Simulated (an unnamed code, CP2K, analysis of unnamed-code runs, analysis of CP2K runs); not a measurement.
# V_Li in LiBr (Fm-3m): how far do the levels depend on the basis, the k-points and the program? (CP2K and the unnamed code), part 3 of 4

We place the charge-transition levels of V_Li in LiBr (Fm-3m) with atom-centred orbitals, then repeat the energies at other levels of method to see what holds. Model: a cell of 64 host atoms with 1 Li taken out.

CP2K and the unnamed code ; CP2K Gaussian and plane waves DFT, PBEsol, SR-DZVP basis, GTH potentials; charged supercells in a uniform background, point-charge correction with alignment at far sites.

So far. Step 3 (Band edges): The gap at this level is 4.89 eV. Step 4 (Relaxing each charge state): Against the host's sites the lattice moves most at charge −1 (0.09 Å); the smallest move among the states is 0.08 Å.

### 5. Corrections and levels

A charged cell interacts with its images and the background. The point-charge term, screened by the static dielectric constant, takes that out, and the potential far from the defect is aligned with the host's. Chemical potentials: Br (solid Br2 (Cmce)) and Li (bcc), run alike.

By state, in eV; the first energy still holds the atoms taken out or put in:

| charge | moment (μB) | energy over the host, electrons at the valence top | point-charge term | potential shift at far sites | its spread | correction |
| --- | --- | --- | --- | --- | --- | --- |
| −1 | 0 | 205.935 | 0.149 | -0.088 | 0.047 | 0.238 |
| +1 | 0 | 205.997 | 0.149 | -0.183 | 0.025 | -0.034 |

Potentials at atomic sites for charge −1, some of the atoms; distances and the model charge refer to the site on which the defect was built:

| atom | distance from that site (Å) | potential less the host's (eV) | point-charge model (eV) |
| --- | --- | --- | --- |
| Br62 | 2.792 | 0.261 | 0.126 |
| Li34 | 3.732 | -0.064 | 0.032 |
| Li28 | 3.745 | -0.067 | 0.031 |
| Br56 | 4.695 | -0.159 | -0.021 |
| Br8 | 4.705 | -0.168 | -0.022 |
| Br38 | 6.055 | -0.070 | -0.038 |
| Br55 | 6.061 | -0.066 | -0.038 |
| Li52 | 6.608 | -0.191 | -0.056 |
| Li26 | 6.615 | -0.192 | -0.056 |
| Li33 | 7.646 | -0.148 | -0.061 |
| Br13 | 8.118 | -0.177 | -0.073 |

Over the charge states the far sites scatter by a standard deviation of up to 0.05 eV about the model once its mean shift is taken off, which is the uncertainty of the alignment.

Limit set by the element alone; other compounds of these elements are not counted. Chemical potentials from the elements' reference states: Br 0.00 eV, Li -3.24 eV. Formation energy by charge state (Br-rich; gap 4.89 eV):

| charge | at valence top (eV) | at conduction bottom (eV) | correction included (eV) |
| --- | --- | --- | --- |
| +1 | 1.00 | 5.89 | -0.03 |
| −1 | 1.21 | -3.67 | 0.24 |

Fermi level (eV), lowest formation energy (eV) and a bar from the least value:
```
     0.00       1.00 ##############################
     0.44       0.77 ############################
     0.89       0.32 ##########################
     1.33      -0.12 #######################
     1.78      -0.56 ####################
     2.22      -1.01 #################
     2.67      -1.46 ##############
     3.11      -1.90 ###########
     3.56      -2.34 #########
     4.00      -2.79 ######
     4.44      -3.23 ###
     4.89      -3.67
```

Limit set by the element alone; other compounds of these elements are not counted. Chemical potentials from the elements' reference states: Li 0.00 eV, Br -3.24 eV. Formation energies (Li-rich), with the Fermi level at the valence top and at the conduction bottom (gap 4.89 eV):

| charge | at valence top (eV) | at conduction bottom (eV) | correction included (eV) |
| --- | --- | --- | --- |
| +1 | 4.25 | 9.13 | -0.03 |
| −1 | 4.45 | -0.43 | 0.24 |

(Fermi level (eV), lowest formation energy (eV)): (0.00, 4.25), (0.44, 4.01), (0.89, 3.57), (1.33, 3.12), (1.78, 2.68), (2.22, 2.24), (2.67, 1.79), (3.11, 1.34), (3.56, 0.90), (4.00, 0.46), (4.44, 0.01), (4.89, -0.43)

So at this level: (+1/−1) at 0.10 eV (-0.03 without the correction), in a gap of 4.89 eV. Before or after the correction (+1/−1) lies near a band edge or past it: the carrier may then sit in a band, where the correction doesn't apply, so this need not be the level of a bound state. Charge 0 was not obtained, so a level that spans it is only the mean of those that it hides. At the zone centre alone a defect band is sampled at one point, which in cells of this size can move these levels by tenths of an eV or more.

### 6. The unnamed code, plane waves, PBEsol, Γ

To see what the orbital basis costs in accuracy, the cells go to a plane-wave program with the same functional and are relaxed once more there. Basis and potentials change, and the atoms may shift. The defect cells stay at the zone centre alone.

The input, input.yaml:

```yaml
crystal:
  lattice:
    - [10.8239387308, 0.0, 0.0]
    - [0.0, 10.8239387308, 0.0]
    - [0.0, 0.0, 10.8239387308]
  atoms:
    - { symbol: Li, position: [-0.0003599429, -0.0005146925, 0.0004481733] }
    - { symbol: Li, position: [-0.0004869761, 0.2500579565, 0.2502986267] }
[... 28 atom lines left out ...]
    - { symbol: Br, position: [0.2465426927, 0.5003001342, 0.499256152] }
[... 14 atom lines left out ...]
    - { symbol: Br, position: [0.4998475264, 0.2465374266, 0.5002824882] }
[... 6 atom lines left out ...]
    - { symbol: Br, position: [0.5004622748, 0.5003377361, 0.2457348537] }
[... 6 atom lines left out ...]
    - { symbol: Br, position: [0.5002380496, 0.5008420811, 0.7535396497] }
    - { symbol: Br, position: [0.5002689072, 0.7544732286, 0.4998052127] }
    - { symbol: Br, position: [0.7542341289, 0.4996917605, 0.4994149666] }
    - { symbol: Br, position: [0.7506149288, 0.7506012554, 0.7498874672] }
total_charge: 1
basis:
  ecutwfc: 420
  xc_grid: 2
hamiltonian:
  xc: pbesol
kpoints:
  mp_grid: { grid: [1, 1, 1] }
scf:
  occupations: { method: fermi_dirac, width: 0.01 }
  max_iter: 200
output:
  forces: true
  eigenvalues: unsolved
  write_density: true
  write_potential: true
  volumetric_format: npy
relax:
  f_tol: 0.03
  max_steps: 70
```

On the command line:

```
dft run input.yaml --threads 1 --pin off --max-ram 3768MiB --backend cpu --events-out ev --progress --plain --runs-dir out
```

Numbers of over 12 decimals in the logs are rounded to 6 here.

The program printed:

```text
[... repeated set-up lines and file paths are left out, and long positions are rounded to six places ...]
settings of this run that can trade accuracy for cost: output.eigenvalues: unsolved. Do not mix this run's numbers with those of runs without the same settings; the input reference describes each key
The last accepted step is kept in <dir> (removed where the run ends without a failure and the disk answers)
Engine: dft, aarch64-unknown-linux-gnu
Pseudopotentials: kind: paw
Pseudopotential: Li, paw, valence charge 3, recommended cutoff 420 eV (normal), Li.paw
Pseudopotential: Br, paw, valence charge 7, recommended cutoff 420 eV (normal), Br.paw
Functional definition: PBEsol
  exchange = pbesol_x
  correlation = pbesol_c
Crystal: 63 atoms, lattice volume = 1268.107 Å³
Basis set: ecut = 420 eV, 24837 PW (Γ), exchange–correlation on 150×150×150 points (8 copies of the dense FFT grid, shifted against one another)
Bands: 221, of which v1, the nominal top of the filled ones, is band 158 counted from 1 (157 counted from 0)
Symmetry: 1 space group operations
Space group: P1 (ITA 1), of the structure as read, at distance tolerance 1.1e-4 Å
k-points: 1
Non-local potential: Li, projectors of the file, l = 0: 3, l = 1: 2, l = 2: 1
Non-local potential: Br, projectors of the file, l = 0: 2, l = 1: 2, l = 2: 2
PAW form: soft (Blöchl's): semilocal exchange-correlation on the pseudo side does not see the compensation charge
PAW frozen core: Br, regenerated for the run's functional, and the local potential with it (the file was generated under x = pbe(κ = 0.804, μ = 0.219515), c = pbe(β = 0.066725))
PAW one-centre angular grid: Li, 110 points (default); XC on 64 Gauss nodes
PAW one-centre angular grid: Br, 110 points (default); XC on 64 Gauss nodes
Initial density: superposition of atomic densities (neutral atoms scaled as one to the charged cell's electrons: chi_scale 0, normalization atom), corrected by the library's trained network
Initial wavefunctions: pseudopotential atomic-orbital guess
Functional: x = pbesol(κ = 0.804, μ = 0.123457), c = pbesol(β = 0.046)
SCF iter   1: F=—  HF=-93957.444029 eV  |F-HF|=—  |Δ(HF+E_count)|=         —  Δρ=5.53e-3  dr2=1.51e0  ethr=1.77e-3  ⟨swp⟩=7.0  Hψ=966  notcnv=0  defer=50
preconditioner: auto → Resta (q_TF=auto, 2.164 Å⁻¹)  ε∞=2.9  [insulator: Δε(μ)=4.935 eV  Ē_g=12.171 eV  σ=0.010 eV  W_gap=0.59  n_scr=202 (ndim 8)  ℏωp=16.6 eV  f_vac=0.002  D(μ)=134.49/eV (n_scr^D=1790)  ε∞_Penn≈2.9]
SCF iter   2: F=—  HF=-93957.350444 eV  |F-HF|=—  |Δ(HF+E_count)|=   9.36e-2  Δρ=1.96e-3  dr2=7.91e-2  ethr=4.78e-4  ⟨swp⟩=1.0  Hψ=255  notcnv=0  defer=54
SCF iter   3: F=—  HF=-93957.336482 eV  |F-HF|=—  |Δ(HF+E_count)|=   1.40e-2  Δρ=1.03e-3  dr2=2.33e-2  ethr=2.50e-5  ⟨swp⟩=3.0  Hψ=271  notcnv=0  defer=57
SCF iter   4: F=—  HF=-93957.331182 eV  |F-HF|=—  |Δ(HF+E_count)|=   5.30e-3  Δρ=2.26e-4  dr2=1.15e-3  ethr=7.37e-6  ⟨swp⟩=2.0  Hψ=271  notcnv=0  defer=57
SCF iter   5: F=—  HF=-93957.330314 eV  |F-HF|=—  |Δ(HF+E_count)|=   8.68e-4  Δρ=1.51e-4  dr2=4.37e-4  ethr=3.63e-7  ⟨swp⟩=2.0  Hψ=265  notcnv=0  defer=57
SCF iter   6: F=—  HF=-93957.330267 eV  |F-HF|=—  |Δ(HF+E_count)|=   4.64e-5  Δρ=5.75e-5  dr2=9.02e-5  ethr=1.38e-7  ⟨swp⟩=1.0  Hψ=164  notcnv=0  defer=57
SCF iter   7: F=-93957.330236 eV  HF=-93957.330255 eV  |F-HF|=1.90e-5  |Δ(HF+E_count)|=   1.24e-5  Δρ=2.40e-5  dr2=2.21e-5  ethr=7.12e-9  ⟨swp⟩=10.0  Hψ=1703  notcnv=0
SCF 1 converged in 7 iterations: F = -93957.330236 eV  dr2 = 2.21e-5
[...]
relax step   1: F+E_penalty+E_count = -93957.33023593 eV  Δ(F+E_penalty+E_count) = +0.000e0 eV  max|allowed force component| = 4.490e-2 eV/Å  Δτ_max = 0.0000 Å  (7 SCF iters, dr2 threshold 2.25e-5 eV, accepted)
[...]
SCF 2 converged in 7 iterations: F = -93957.333236 eV  dr2 = 5.85e-8
relax step   2: F+E_penalty+E_count = -93957.33323625 eV  Δ(F+E_penalty+E_count) = -3.000e-3 eV  max|allowed force component| = 2.252e-2 eV/Å  Δτ_max = 0.0413 Å  (7 SCF iters, accepted)
SCF converged after 7 iterations
Free energy (F): -93957.333236 eV
Harris-Foulkes:  -93957.333236 eV  (|F-HF|=2.35e-8)
Internal energy: -93957.294984 eV  (E = F + TS)
E sigma→0 (E₀):  -93957.314110 eV
Entropy (-TS):   -0.038252 eV (-0.607 meV/atom)
Fermi energy:    2.332266 eV
--- Per-component energies (eV) ---
  E_band       = -3087.037097
  E_kinetic    = 4955.795111
  E_local      = -9698.723167  (includes V_loc(G=0)·N_el)
  E_nonlocal   = 1231.149668
  E_hartree    = 2464.759852
  E_xc         = -8712.151002
  E_vxc        = -3768.126829  (∫ρ·V_xc dr)
  E_paw        = -71098.169559  (= ΣΔE_a)
  E_vpaw       = -736.650418  (= ΣTr[D̂ρ^β])
  E_aug_tail   = 0.000517  (compensation charges beyond the density's cutoff)
  E_ewald      = -13102.909055
  E_core_change = 2.952651  (= ΣΔE_core)
  E_smearing   = -0.038252  (= −TS)
  E_closure    = -0.000000  (closes the sum)
  E_deformation_potential = 10.967979  (in the stress; not in F)
  Σ components = -93957.333236   (vs F -93957.333236, Δ=0.00e0)
--- Forces (eV/Å), atoms counted from 1 ---
  atom   1  Li     0.00066904     0.00079050    -0.00103030
  atom   2  Li     0.00129973     0.00127546     0.00116079
  [... 24 atoms left out ...]
  atom  27  Li     0.00367466    -0.00036350    -0.00136784
  [... 3 atoms left out ...]
  atom  31  Br     0.02251642     0.00759527    -0.01572583
  [... 2 atoms left out ...]
  atom  34  Li     0.00108176     0.00179448     0.00163873
  [... 11 atoms left out ...]
  atom  46  Br    -0.00285386     0.02134712     0.00276053
  [... 6 atoms left out ...]
  atom  53  Br     0.01557998     0.00457434     0.02215708
  [... 4 atoms left out ...]
  atom  58  Li    -0.00357886    -0.00068319    -0.00269054
  atom  59  Li    -0.00288592    -0.00121925     0.00215862
  atom  60  Br    -0.00298774     0.01443787    -0.01944884
  atom  61  Br     0.01059522    -0.01910799    -0.00306518
  atom  62  Br    -0.01887866    -0.00898123    -0.01020186
  [... 1 atom left out ...]
  max |Σ_I F_I| component: 2.32e-5 eV/Å
--- Band table (eV) ---
  k-point 0: bands = ["-41.3586", "-41.3575", "-41.3572", "-41.3570", [... 213 left out ...] "11.4758", "11.4792", "11.4861", "11.4924"]
--- Relaxed structure (2 steps of the walk, 2 accepted, 0 SCFs on fresh bases) ---
  F+E_penalty+E_count = -93957.33323625 eV   max|allowed force component| = 2.252e-2 eV/Å
  atoms:
    - { symbol: Li, position: [0.000156, 0.000374, -0.000367] }
    - { symbol: Li, position: [0.000210, 0.250808, 0.250334] }
    [... 24 atoms left out ...]
    - { symbol: Li, position: [0.254649, 0.499900, 0.745460] }
    [... 3 atoms left out ...]
    - { symbol: Br, position: [0.243032, 0.499686, 0.500622] }
    [... 2 atoms left out ...]
    - { symbol: Li, position: [0.500176, 0.254889, 0.254594] }
    [... 11 atoms left out ...]
    - { symbol: Br, position: [0.500268, 0.243113, 0.499551] }
    [... 6 atoms left out ...]
    - { symbol: Br, position: [0.499480, 0.499916, 0.243340] }
    [... 4 atoms left out ...]
    - { symbol: Li, position: [0.745046, 0.500026, 0.745299] }
    - { symbol: Li, position: [0.744885, 0.745405, 0.499934] }
    - { symbol: Br, position: [0.499904, 0.499248, 0.756718] }
    - { symbol: Br, position: [0.499600, 0.756456, 0.500090] }
    - { symbol: Br, position: [0.756377, 0.500486, 0.500294] }
    [... 1 atom left out ...]
settings of this run that can trade accuracy for cost: output.eigenvalues: unsolved. Do not mix this run's numbers with those of runs without the same settings; the input reference describes each key
```

Wall time 47 s (1 thread of Arm Neoverse V1, shared host); peak memory 1.1 GiB.

| charge | moment (μB) | outcome | structures computed | largest displacement of a host atom from its site (Å) | lowest empty less highest filled level (eV) | time |
| --- | --- | --- | --- | --- | --- | --- |
| +1 | 0 | converged | 2 | 0.09 | 0.00 | 47 s |
| −1 | 0 | converged | 2 | 0.09 | 4.95 | 48 s |

The new relaxations moved atoms by at most 0.04 Å, in some state over 40 % of the displacement around the defect, so the programs differ in part on that structure.

At charge +1 filled and empty levels, counted over both spins and all k-points, touch or overlap: the last carrier shares a level or a band, or the held moment keeps an electron of one spin above an empty level of the other.

By state, in eV; the first energy still holds the atoms taken out or put in:

| charge | moment (μB) | energy over the host, electrons at the valence top | point-charge term | potential shift at far sites | its spread | correction |
| --- | --- | --- | --- | --- | --- | --- |
| −1 | 0 | 207.052 | 0.149 | -0.079 | 0.040 | 0.228 |
| +1 | 0 | 207.132 | 0.149 | -0.187 | 0.027 | -0.037 |

Against the first level the gap goes from 4.89 to 4.98 eV, and the level that moves most, (+1/−1), from 0.10 to 0.09 eV.

(Part 3 of 4 ends here.)

[Logs are printed without paths, hosts, clocks, repeated set-up lines and the standing remarks that a program may print on its own settings, such as how far it seeks lower states.]

[Hosts, paths, dates, database ids (printed as entryN), source tags and the programs' standing remarks are cut or masked in the printed files.]

[For some hosts the program warned that the k-mesh of the response run may be too coarse for force constants and the static dielectric constant; such warnings are not shown here.]

[Charge tables in the logs are Mulliken or Hirshfeld populations, whose sizes and signs can differ; where basis functions stand at a vacancy, SIESTA counts their charge against the missing atom's valence.]

[In relaxation paths of CP2K, step 0 can be the structure after the first move, since the trajectory file begins there, and the last row can be the final structure solved once more.]
